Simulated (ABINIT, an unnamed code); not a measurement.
# Excitons of GaP (F-43m): kernels and approximations, part 3 of 3

Aim: the absorption spectrum of GaP (F-43m) with electron-hole interaction, and what each part of the kernel does.

ABINIT 10.8.3.22 (patched build) and the unnamed code; PBE and many-body steps on it, plane waves. Known limits of the many-body steps: not at the basis limit; exchange with frozen shells missing; no spin-orbit coupling; coarse k mesh; bindings not settled in the k mesh.

So far. Step 9 (Dielectric constant by perturbation theory): The field response gives a mean ε∞ of 10.37, which the model screening below takes as its input. Step 11 (Empty states on the mesh, 6×6×6 mesh, 23 bands): On this mesh the gap is 1.674 eV.

### Step 13. Empty states on the mesh, 8×8×8 mesh, 23 bands

This step: DFT, PBE, plane waves, norm-conserving pseudopotentials.

File run.abi:

```
acell 3*1.0 Angstrom
rprim 
  0.000000000000 2.725250000000 2.725250000000
  2.725250000000 0.000000000000 2.725250000000
  2.725250000000 2.725250000000 0.000000000000
ntypat 2
znucl 31 15
natom 2
typat 1 2
xred 
  0.000000000000 0.000000000000 0.000000000000
  0.250000000000 0.250000000000 0.250000000000
pp_dirpath "pseudos"
pseudos "Ga.upf, P.upf"
ecut 36
ngkpt 8 8 8
nshiftk 1
shiftk 0.11 0.21 0.31
kptopt 3
chksymbreak 0
iscf -2
irdden 1
istwfk *1
nband 23
nbdbuf 4
tolwfr 1e-09
nstep 60
prtvol 0
indata_prefix "in"
outdata_prefix "out"
tmpdata_prefix "tmp"
```

Run with:

```console
$ abinit run.abi > log
```

Numbers of over 12 decimals in the logs are rounded to 6 here.

The log of the run:

```text
.Version 10.8.3.22 of ABINIT. v10.8.2 released Aug 2026.

 Symmetries : space group F-4 3 m (#216); Bravais cF (face-center cubic)
[... echo of the input left out ...]
== DATASET  1 ==================================================================
-   mpi_nproc: 1, omp_nthreads: -1 (-1 if OMP is not activated)

--- !DatasetInfo
iteration_state: {dtset: 1, }
dimensions: {natom: 2, nkpt: 512, mband: 23, nsppol: 1, nspinor: 1, nspden: 1, mpw: 2836, }
cutoff_energies: {ecut:  36.0, pawecutdg:  -1.0, }
[...]
-0.37544   -0.37539   -0.37538   -0.37184   -0.37183   -0.29849    0.15398    0.15852
   0.15950    0.23183    0.30220    0.30438    0.30517    0.48668    0.51298    0.51717
   0.61712    0.61887    0.62300    0.74695    1.04195    1.04363    1.04858
 prteigrs : prtvol=0 or 1, do not print more k-points.

== END DATASET(S) ==============================================================
================================================================================

 -outvars: echo values of variables after computation  --------
            nband          23
             nkpt         512
          spgroup         216
 [... the other variables as echoed above ...]

 Calculation completed.
```

This step gave:

| Item | Value |
| --- | --- |
| gap | 1.635 eV |
| k of the valence top | 0.0138, 0.0263, 0.0388 |
| k of the conduction bottom | 0.0138, 0.4013, 0.4138 |
| least direct gap | 1.968 eV |
| k points computed | 512 |
| lowest point of the top converged band, above the valence top | 12.61 eV |

On this mesh the gap is 1.635 eV.

### Step 14. Denser, shifted k mesh (8×8×8)

This step: Bethe-Salpeter equation on PBE with a scissors shift, plane waves, norm-conserving pseudopotentials.

run.abi, as its differences from that of step 13:

```diff
@@ -20,10 +20,23 @@
 chksymbreak 0
-iscf -2
+istwfk *1
+occopt 1
+irdwfk 1
+optdriver 99
+bs_calctype 1
+mbpt_sciss 0.328 eV
+bs_loband 7
+nband 13
+bs_exchange_term 1
+bs_coulomb_term 21
+bs_coupling 0
+bs_algorithm 2
+bs_freq_mesh 0 8 0.05 eV
+zcut 0.15 eV
+ecuteps 3
+ecutwfn 18
+inclvkb 2
+mdf_epsinf 10.37
 irdden 1
-istwfk *1
-nband 23
-nbdbuf 4
-tolwfr 1e-09
-nstep 60
-prtvol 0
+bs_haydock_niter 300
+bs_haydock_tol -0.02 0
 indata_prefix "in"
```

Run with:

```console
$ abinit run.abi > log
```

The log of the run:

```text
.Version 10.8.3.22 of ABINIT. v10.8.2 released Aug 2026.

 Symmetries : space group F-4 3 m (#216); Bravais cF (face-center cubic)
[... echo of the input left out ...]
== DATASET  1 ==================================================================
-   mpi_nproc: 1, omp_nthreads: -1 (-1 if OMP is not activated)

--- !DatasetInfo
iteration_state: {dtset: 1, }
dimensions: {natom: 2, nkpt: 512, mband: 13, nsppol: 1, nspinor: 1, nspden: 1, mpw: 1014, }
cutoff_energies: {ecut:  18.0, pawecutdg:  -1.0, }
[...]
0.0500  11.0160   0.0099  10.2778   0.0075  11.2689   0.0106
   0.1000  11.0209   0.0198  10.2815   0.0151  11.2741   0.0213
[...]
0.4000  11.1206   0.0816  10.3573   0.0617  11.3812   0.0876
   0.4500  11.1493   0.0925  10.3791   0.0699  11.4120   0.0993

== END DATASET(S) ==============================================================
================================================================================

 -outvars: echo values of variables after computation  --------
           etotal      0.0000000000E+00
            nband          13
             nkpt         512
          spgroup         216
 [... the other variables as echoed above ...]

 Calculation completed.
```

Numbers from this step:

```yaml
direct_gap_of_the_transition_levels: 2.297 eV
transitions_in_the_window: 6144
coulomb_term_of_one_mesh_cell: 0.1435 eV
```

Mean over the three Cartesian directions of q; broadening 0.15 eV; transition window only. Limits: finite bands, cutoff and mesh; exchange with frozen shells missing; no spin-orbit coupling; exciton not shown settled in the k mesh. The ε₂ by photon energy; read off at these points:

```
photon energy (eV)     BSE  no electron-hole interaction  Kohn-Sham, no shift
              0.00       0                             0                    0
              0.20  0.0425                        0.0301               0.0395
              0.40  0.0869                        0.0613               0.0809
              0.60   0.135                        0.0947                0.126
              0.80   0.191                         0.132                0.178
              1.00   0.257                         0.175                0.242
              1.20   0.342                         0.227                0.324
              1.40   0.457                         0.293                0.442
              1.60   0.630                         0.383                0.645
              1.80   0.943                         0.520                 1.14
              2.00    1.75                         0.783                 2.16
              2.20    3.22                          1.53                 2.01
              2.40    3.12                          2.15                 2.89
              2.60    5.12                          2.13                 6.23
              2.80    12.0                          3.80                 12.5
              3.00    20.4                          8.16                 12.1
              3.20    14.9                          14.0                 8.88
              3.40    11.4                          10.5                 9.48
              3.60    13.5                          8.69                 11.8
              3.80    17.4                          10.2                 15.9
              4.00    22.1                          13.1                 19.4
              4.20    23.3                          17.6                 21.9
              4.40    24.6                          20.1                 29.0
              4.45    25.4                          20.7                 30.0
              4.50    26.0                          21.4                 29.3
              4.60    24.3                          23.9                 23.6
              4.80    13.7                          29.9                 14.1
              5.00    9.45                          18.9                 12.4
              5.20    8.78                          13.2                 12.3
              5.40    8.76                          12.3                 13.2
              5.60    9.11                          12.6                 13.1
              5.80    9.05                          13.2                 12.9
              6.00    9.05                          13.3                 10.4
              6.20    7.54                          12.0                 9.04
              6.40    6.48                          9.77                 8.20
              6.60    5.91                          8.78                 7.15
              6.80    5.30                          7.95                 5.57
              7.00    4.34                          6.51                 4.72
              7.20    3.80                          5.23                 4.10
              7.40    3.41                          4.48                 3.52
              7.60    3.02                          3.86                 3.13
              7.80    2.73                          3.41                 2.89
```

### Step 15. First band above the last

run.abi, as its differences from that of step 14:

```diff
@@ -15,6 +15,6 @@
 ecut 36
-ngkpt 8 8 8
+ngkpt 4 4 4
 nshiftk 1
-shiftk 0.11 0.21 0.31
-kptopt 3
+shiftk 0 0 0
+kptopt 1
 chksymbreak 0
@@ -26,17 +26,14 @@
 mbpt_sciss 0.328 eV
-bs_loband 7
-nband 13
+bs_loband 12
+nband 11
 bs_exchange_term 1
-bs_coulomb_term 21
+bs_coulomb_term 11
 bs_coupling 0
-bs_algorithm 2
-bs_freq_mesh 0 8 0.05 eV
+bs_algorithm 1
+bs_freq_mesh 0 5 0.05 eV
 zcut 0.15 eV
-ecuteps 3
+ecuteps 3.6
 ecutwfn 18
 inclvkb 2
-mdf_epsinf 10.37
-irdden 1
-bs_haydock_niter 300
-bs_haydock_tol -0.02 0
+irdscr 1
 indata_prefix "in"
```

Run with:

```console
$ abinit run.abi > log
```

The log of the run:

```text
.Version 10.8.3.22 of ABINIT. v10.8.2 released Aug 2026.

 Symmetries : space group F-4 3 m (#216); Bravais cF (face-center cubic)
================================================================================
 Values of the parameters that define the memory need of the present run
     intxc =       0    ionmov =       0      iscf =       7    lmnmax =       6
     lnmax =       6     mgfft =      30  mpssoang =       3    mqgrid =    3001
     natom =       2  nloc_mem =       1    nspden =       1   nspinor =       1
    nsppol =       1      nsym =      24    n1xccc =    2501    ntypat =       2
    occopt =       1   xclevel =       2
-    mband =          11        mffmem =           1         mkmem =           8
       mpw =        1008          nfft =       27000          nkpt =           8
================================================================================
  Rough estimation (10% accuracy) of disk space for files :
================================================================================

--------------------------------------------------------------------------------
------------- Echo of variables that govern the present computation ------------
--------------------------------------------------------------------------------
 -outvars: echo values of preprocessed input variables --------
            acell      1.8897261259E+00  1.8897261259E+00  1.8897261259E+00 Bohr

     bs_algorithm           1
     bs_freq_mesh      0.00000000E+00  1.83746611E-01  1.83746611E-03 Hartree
        bs_loband          12
      chksymbreak           0
             ecut      1.80000000E+01 Hartree
          ecuteps      3.60000000E+00 Hartree
          ecutwfn      1.80000000E+01 Hartree
-          fftalg         112
           irdscr           1
[...]
8)    -2.50000000E-01  5.00000000E-01  2.50000000E-01       0.09375

 Together with 24 symmetry operations and time-reversal symmetry
 yields    64 points in the full Brillouin Zone.

 vcoul_init : cutoff-mode = AUXILIARY_FUNCTION
 q-points for optical limit:   1
     1)      0.000010    0.000020    0.000030
 setmesh: FFT mesh size selected  =    24x   24x   24
          total number of points  =        13824

 ==== Fundamental parameters for the solution of the Bethe-Salpeter equation: ====
 Algorithm: Direct diagonalization.
 Dimension of the v, W matrices,  npweps  = 89
 Cutoff for the wavefunctions,    npwwfn  = 965
 Number of k-points in the IBZ,   nkibz   = 8
 Highest empty band included,     nband   = 11
 === Spin UP ===
 Number of resonant transitions          0
 Lowest occupied state                   12
 Highest occupied state                  9
 Lowest unoccupied state                 10
 Highest unoccupied state                11
 Minimum frequency [eV]           Emin    =   0.00
 Maximum frequency [eV]           Emax    =   5.00
 Frequency step [eV]              dE      =   0.05
 Lorentzian broadening [eV]       eta     =   0.15
 RPA L0 with KS energies and KS wavefunctions
 Scissors operator energy [eV] =          0.33
 Local fields effects (v term) included
 Excitonic effects (W term) included
 Full W_GG' included
 W is read from an external SCR file
 Resonant-only calculation (Hermitian case)

 Calculating epsilon_Macro(q-->0,w), along the following directions:
 q = (  0.946444  0.000000  0.000000) [r.l.u.]
 q = (  0.000000  0.946444  0.000000) [r.l.u.]
 q = (  0.000000  0.000000  0.946444) [r.l.u.]
 q = (  0.000000  0.819644  0.819644) [r.l.u.]
 q = (  0.819644  0.000000  0.819644) [r.l.u.]
 q = (  0.819644  0.819644  0.000000) [r.l.u.]
 Number of electrons calculated from density =   17.8520; Expected =   18.0000
 average of density, n =  0.065349
 r_s =    1.5401
 omega_plasma =   24.6590 [eV]

. Writing resonant excitonic Hamiltonian on file out_BSR; file size=   0.00 [Gb].

--- !ERROR
message: |
    Wrong number of transitions: my_hsize= 0

--- from the log ---
Wrong number of transitions: my_hsize= 0
```

The run stopped with an error.

The program's words: Wrong number of transitions: my_hsize= 0

The fault put into this input: a window without a filled band.

### Step 16. The runs together

```csv
run,mesh,transitions,broadening (eV),direct gap (eV),lowest state (eV),binding (eV),mesh cell's term (eV),tallest peak (eV),height
excitons,4×4×4,768,0.15,2.145,1.991,0.155,0.166,2.90,75.2
triplet (no exchange term),4×4×4,768,0.15,2.145,1.958,0.188,0.166,-,-
beyond Tamm-Dancoff,4×4×4,768,0.15,2.145,1.990,0.155,0.166,2.90,73.1
RPA with local fields (no direct term),4×4×4,768,0.15,2.145,-,-,-,3.20,66.4
model screening,4×4×4,768,0.15,2.145,-,-,0.287,2.80,76.2
"denser, shifted k mesh (6×6×6)",6×6×6,2592,0.15,2.398,-,-,0.191,4.45,30.6
"denser, shifted k mesh (8×8×8)",8×8×8,6144,0.15,2.297,-,-,0.144,4.50,26.0
```

### Step 17. Outcome

```json
{
  "excitons": "lowest state 1.991 eV (not settled in the k mesh)",
  "triplet (no exchange term)": "lowest state 1.958 eV (not settled in the k mesh)",
  "beyond Tamm-Dancoff": "lowest state 1.990 eV (not settled in the k mesh)",
  "RPA with local fields (no direct term)": "tallest peak 3.2 eV",
  "model screening": "tallest peak 2.8 eV",
  "denser, shifted k mesh (6×6×6)": "tallest peak 4.5 eV",
  "denser, shifted k mesh (8×8×8)": "tallest peak 4.5 eV"
}
```

On the 4×4×4 mesh the lowest exciton lies at 1.991 eV, 0.155 eV below the direct gap; one cell of the mesh carries a screened Coulomb term of 0.17 eV, so this binding is not shown settled. The rigid shift leaves the direct gap −0.23 eV from the G0W0 value, so all exciton energies with it are off by about as much; bindings are little touched. Triplet (no exchange term), against «excitons (4×4×4)»: the lowest state moves by −0.033 eV (keys changed: bs_exchange_term and bs_freq_mesh). Triplets are dark. Beyond Tamm-Dancoff, against «excitons (4×4×4)»: the lowest state stays within 0.01 eV (keys changed: bs_coupling and bs_freq_mesh). RPA with local fields (no direct term), against «excitons (4×4×4)»: the tallest peak goes from 2.90 eV to 3.20 eV (keys changed: bs_coulomb_term, bs_algorithm, bs_haydock_niter and bs_haydock_tol). Model screening, against «excitons (4×4×4)»: the tallest peak goes from 2.90 eV to 2.80 eV (keys changed: bs_coulomb_term, bs_algorithm, irdscr, mdf_epsinf, irdden, bs_haydock_niter and bs_haydock_tol). Denser, shifted k mesh (6×6×6), against «model screening (4×4×4)»: the tallest peak goes from 2.80 eV to 4.45 eV (keys changed: ngkpt, shiftk, kptopt and ecuteps). Denser, shifted k mesh (8×8×8), against «denser, shifted k mesh (6×6×6)»: the tallest peak goes from 4.45 eV to 4.50 eV (keys changed: ngkpt). For «beyond Tamm-Dancoff» the program prints the energy to 0.01 eV alone, so further digits and smaller shifts mean nothing. A rigid shift treats all transitions alike. In the G0W0 table the openings from the upper filled bands to the empty bands at the same k run from +0.39 to +0.92 eV (median +0.39), where the shift is +0.33 eV, so peaks stand off by such differences. Lines within a few meV of each other can be one level split by numerical noise, or distinct levels. Screening is static and electronic alone, and only transitions inside the band window count. The 4×4×4 mesh is coarse for this cell, which bears on the long-range parts of exchange and screening. The norm-conserving file of at least one element keeps a d shell over frozen s and p shells of the same row. Exchange with those shells is missing from the self-energy, an error of 0.3 to 0.9 eV in cases checked, whose sign depends on which edge lies on those atoms. The many-body steps are scalar-relativistic: spin-orbit coupling is not in them.

[Paths, hosts, dates, memory and timing lines, banners, echoed tables and standing remarks are left out of the program output.]

[Logs are printed without paths, hosts, clocks, repeated set-up lines and the standing remarks that a program may print on its own settings, such as how far it seeks lower states.]

[Runs of the session that timed out or met a known fault of the program may be left out.]

[Hosts, paths, dates, database ids (printed as entryN), source tags and the programs' standing remarks are cut or masked in the printed files.]

[G0W0 gaps are taken among the corrected bands and points alone; a level outside them can change the order at an edge.]

[Where the unnamed code stands beside ABINIT at settings called matched, ABINIT's density can come from a denser mesh and the files from another edition; pairs whose starting gaps differed by over 0.03 eV were left out, so agreement reads better than it is.]
